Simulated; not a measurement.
# LiFePO4: the spin model worked by hand

Task: from a short table of exchange couplings for LiFePO4, derive the molecular field and what follows from it.

Calculated with an electronic-structure code; PBEsol with U = 4.5 eV on Fe d; plane-wave spin-polarised DFT, collinear, default PAW files, exchange couplings from one run's states.

**What experiment says.**

“Spin-waves in antiferromagnetic single crystal LiFePO4” (2005, arxiv:cond-mat/0508480) reports for LiFePO4, olivine, by neutron diffraction order parameter of (010) and (210) (flux-grown single crystal): ordering temperature (Neel temperature) 50 ± 0.5 K [from power-law fit of the order parameter; some critical scattering above the transition].

In doubt: warnings of the run leave room for a lower electronic state (in some of the runs), so energies may not be the lowest and differences between runs may mislead; couplings from runs with rigid moments are approximate, which bears on exchange couplings and what follows from them.

## (1) Set-up

The structure is orthorhombic, space group Pnma (No. 62). The conventional cell has a = 10.324 Å, b = 6.006 Å, c = 4.690 Å, α = 90.00°, β = 90.00°, γ = 90.00°. Nearest to Li lie 6 O at 2.09 to 2.19 Å. Fe has 6 O at 2.06 to 2.25 Å nearest. Nearest to P lie 4 O at 1.52 to 1.55 Å. Nearest to O lie 1 P at 1.52 Å and 2 Li at 2.17 Å and 1 Fe at 2.20 Å. Nearest to O lie 1 P at 1.54 Å and 2 Li at 2.09 Å and 1 Fe at 2.11 Å. O has 1 P at 1.55 Å and 2 Fe at 2.06 to 2.25 Å and 1 Li at 2.19 Å nearest. Farther neighbours and most contacts between anions are not listed.

## (2) The couplings

The input, input.yaml:

```yaml
crystal:
  lattice:
    - [10.3244, 0.0, 0.0]
    - [0.0, 6.0064, 0.0]
    - [0.0, 0.0, 4.6901]
  atoms:
    - { symbol: Li, position: [0.0, 0.0, 0.0] }
    - { symbol: Li, position: [0.5, 0.0, 0.5] }
    - { symbol: Li, position: [0.5, 0.5, 0.5] }
    - { symbol: Li, position: [0.0, 0.5, 0.0] }
    - { symbol: Fe, position: [0.282211, 0.25, 0.97472], spin: 3.4 }
    - { symbol: Fe, position: [0.217789, 0.75, 0.47472], spin: -3.4 }
    - { symbol: Fe, position: [0.782211, 0.25, 0.52528], spin: 3.4 }
    - { symbol: Fe, position: [0.717789, 0.75, 0.02528], spin: -3.4 }
    - { symbol: P, position: [0.094859, 0.25, 0.41827] }
    - { symbol: P, position: [0.405141, 0.75, 0.91827] }
    - { symbol: P, position: [0.594859, 0.25, 0.08173] }
    - { symbol: P, position: [0.905141, 0.75, 0.58173] }
    - { symbol: O, position: [0.09697, 0.25, 0.7426] }
    - { symbol: O, position: [0.40303, 0.75, 0.2426] }
    - { symbol: O, position: [0.59697, 0.25, 0.7574] }
    - { symbol: O, position: [0.90303, 0.75, 0.2574] }
    - { symbol: O, position: [0.4572, 0.25, 0.20584] }
    - { symbol: O, position: [0.0428, 0.75, 0.70584] }
    - { symbol: O, position: [0.9572, 0.25, 0.29416] }
    - { symbol: O, position: [0.5428, 0.75, 0.79416] }
    - { symbol: O, position: [0.16557, 0.04656, 0.28492] }
    - { symbol: O, position: [0.33443, 0.95344, 0.78492] }
    - { symbol: O, position: [0.66557, 0.45344, 0.21508] }
    - { symbol: O, position: [0.83443, 0.54656, 0.71508] }
    - { symbol: O, position: [0.83443, 0.95344, 0.71508] }
    - { symbol: O, position: [0.66557, 0.04656, 0.21508] }
    - { symbol: O, position: [0.33443, 0.54656, 0.78492] }
    - { symbol: O, position: [0.16557, 0.45344, 0.28492] }
magnetization:
  spin_polarized: true
kpoints:
  mp_grid: { grid: [4, 6, 8] }
  band_path:
    path:
      - [0.0, 0.0, 0.0]
      - [0.5, 0.0, 0.0]
      - [0.5, 0.5, 0.0]
      - [0.0, 0.0, 0.0]
      - [0.0, 0.0, 0.5]
      - [0.5, 0.5, 0.5]
      - [0.0, 0.5, 0.0]
    npoints: 11
hamiltonian:
  xc: pbesol
  hubbard:
    sites: [{ species: Fe, l: d, u_eff: 4.5, starting_ns: occupation_matrices }]
scf:
  occupations: { method: fermi_dirac, width: 0.1 }
  lower_state_search: "off"
output:
  write_bands: true
  eigenstates:
    nscf_kmesh: { grid: [4, 6, 8] }
    top_band: c192
    exchange_couplings: { magnetic: [{ species: Fe }] }
checkpoint:
  read: ground.run
```

Run with:

```sh
$ dft run input.yaml --threads 32 --pin off --max-ram 143360MiB --backend cuda --events-out ev --progress --plain --runs-dir out
```

Numbers of over 12 decimals in the logs are rounded to 6 here.

What it wrote:

```text
Warning: checkpoint.read: this deck types DFT+U occupations (hamiltonian.hubbard.sites[].starting_ns) that are not shown to be those of the saved run. The run lays them and its moments on the saved charge alone, without the saved matrices and orbitals. Where it can, it adopts starting moments for atoms that the deck gives none. It can end on another state than the saved one. A deck that types no starting_ns takes the saved state as far as its other differences allow
[...]
k-point 59 ↓: bands = ["-81.0069", "-81.0069", "-76.7825", "-76.7825", "-48.2004", "-48.2004", "-46.9335", "-46.9335", "-46.4163", "-46.4163", "-43.4248", "-43.4248", "-42.9856", "-42.9856", "-42.7487", "-42.7487", "-36.2685", "-36.2685", "-36.2685", "-36.2685", "-14.3681", "-14.3681", "-14.3566", "-14.3566", "-12.0364", "-12.0364", "-12.0209", "-12.0209", "-11.8215", "-11.8215", "-11.7886", "-11.7886", "-11.6913", [...]
Occupation matrices written to <dir>
[key lines of the parts left out:]
SCF converged after 14 iterations
```

Run time: 87 s. Hardware: 1 × NVIDIA GB200 with 32 threads of Arm Neoverse V2, shared host; peak memory 11 GiB.

This run about the antiferromagnetic state, at constrained moments, gave the couplings below. The convention is E = −Σ J_ij e_i·e_j over ordered pairs of unit vectors, so every pair counts twice and J > 0 favours parallel moments. The Fe atoms that carry the moments see the same couplings, so one of them stands for all; s is +1 for neighbours whose moment is parallel in this state and −1 for opposed ones.

```tsv
distance (Å)	neighbours z	s	J (meV)
3.87	4	-1	-1.59
4.69	2	+1	-0.0523
5.41	2	-1	-0.678
5.58	2	+1	-0.0188
5.77	2	+1	-0.0633
6.01	2	+1	-0.369
```

Shells beyond 6.01 Å are left out: from this cut on the running sum stays, over the next shells, within 2.5 % of the sum out to 10.3 Å, so closeness to the program's value is partly built in; the exercise shows the formula.

## (3) Mean-field temperature

In mean field each spin sees h = 2 J₀ m along its own direction, with J₀ = Σ z s J (the 2 comes from counting each pair twice). For classical unit spins m = coth x − 1/x with x = h/k_BT, which is x/3 for small x, so order sets in at k_BT = 2 J₀/3.

| distance (Å) | z × s × J | term (meV) | running J₀ (meV) | 2 J₀/3k_B (K) |
| --- | --- | --- | --- | --- |
| 3.87 | 4 × (-1) × (-1.59) | 6.36 | 6.36 | 49.2 |
| 4.69 | 2 × (+1) × (-0.0523) | -0.105 | 6.26 | 48.4 |
| 5.41 | 2 × (-1) × (-0.678) | 1.36 | 7.61 | 58.9 |
| 5.58 | 2 × (+1) × (-0.0188) | -0.0376 | 7.57 | 58.6 |
| 5.77 | 2 × (+1) × (-0.0633) | -0.127 | 7.45 | 57.6 |
| 6.01 | 2 × (+1) × (-0.369) | -0.738 | 6.71 | 51.9 |

With k_B = 0.08617 meV/K: T = 2 × 6.709 / (3 × 0.08617) = 51.9 K. The program, summing all shells, gives 52.0 K.

## (4) A check against total energies

The energy of a collinear order is −Σ z s J a spin, with the signs s of that order. Summed by program over every pair out to 10.3 Å, against the free energies of self-consistent runs at a smearing of 0.1 eV (meV a magnetic atom, above «antiferro +−+−»; q in fractions of the reciprocal vectors of the smallest cell):

| typed order | from the couplings | self-consistent | largest moment (μB) |
| --- | --- | --- | --- |
| antiferro +−−+ | 2.41 | 2.37 | 3.42 |
| ferri +++− | 7.55 | 6.95 | 3.43 |
| antiferro ++−− | 12.4 | 11.1 | 3.43 |
| ferro ++++ | 15.5 | 14.3 | 3.43 |

## (5) Results

| Quantity | Value |
| --- | --- |
| J₀ from the table | 6.71 meV |
| mean-field temperature by hand | 51.9 K |
| mean-field temperature of the program | 52.0 K |

What this shows: The table gives J₀ = 6.71 meV and a mean-field temperature of 51.9 K, 0.11 % from the program's value. Summed by distance, the neighbours at 3.87 Å support the order most, with 6.36 meV. The negative terms, 4 of 6, work against the order and lower J₀ by 1.01 meV together. The couplings miss the energies of the other orders by up to 11 %; leaving out the last 1 Å of pairs moves the sums by under 0.01 meV. Fluctuations lower the estimate: 30.8 K by Tyablikov, against 52.0 K in mean field. Possible causes of the miss against experiment: the U used is a customary value (see the range over U); classical spins order lower than quantum ones.

Caveats: The temperatures are classical; the common factor (S+1)/S = 1.5 would raise each of them, so which level comes nearest to experiment can rest on a cancellation. In sibling runs with other settings (the kind of rotation, the Hubbard U, the functional and Hund's J; 7 of 7 at rigid moments) the mean-field temperature, where this order stays the lowest by its couplings, runs from 39.5 to 80.5 K. This exercise is set only for crystals whose listed pairs give the program's mean-field value within 4 %, so that agreement is no test of the method. Temperatures are for classical spins of fixed length. The cell is a database entry; whether it is the phase that this substance takes at low temperature was not checked, so the results belong to this structure alone. The program's own search for lower states was off in the run that this rests on.

Calculation against experiment:

| quantity | measured | mean field, by hand | Tyablikov |
| --- | --- | --- | --- |
| ordering temperature (K) | 50 | 52 (+3.8 %) | 31 (-38.5 %) |

Measured values from arxiv:cond-mat/0508480 (2005).

How well it matches: For the ordering temperature, of the levels listed nearest comes mean field, by hand (+3.8 %) and farthest Tyablikov (-38.5 %). No cell relaxation is part of this session.

[Logs and program files are shortened in this print: banners, set-up blocks, solver, clock and traceback lines can be left out without a mark of their own.]

[Logs are printed without paths, hosts, clocks, repeated set-up lines and the standing remarks that a program may print on its own settings, such as how far it seeks lower states.]

[Hosts, paths, dates, database ids (printed as entryN), source tags and the programs' standing remarks are cut or masked in the printed files.]

[Where a cell is said to come from a database of computed structures, the database is the Materials Project.]
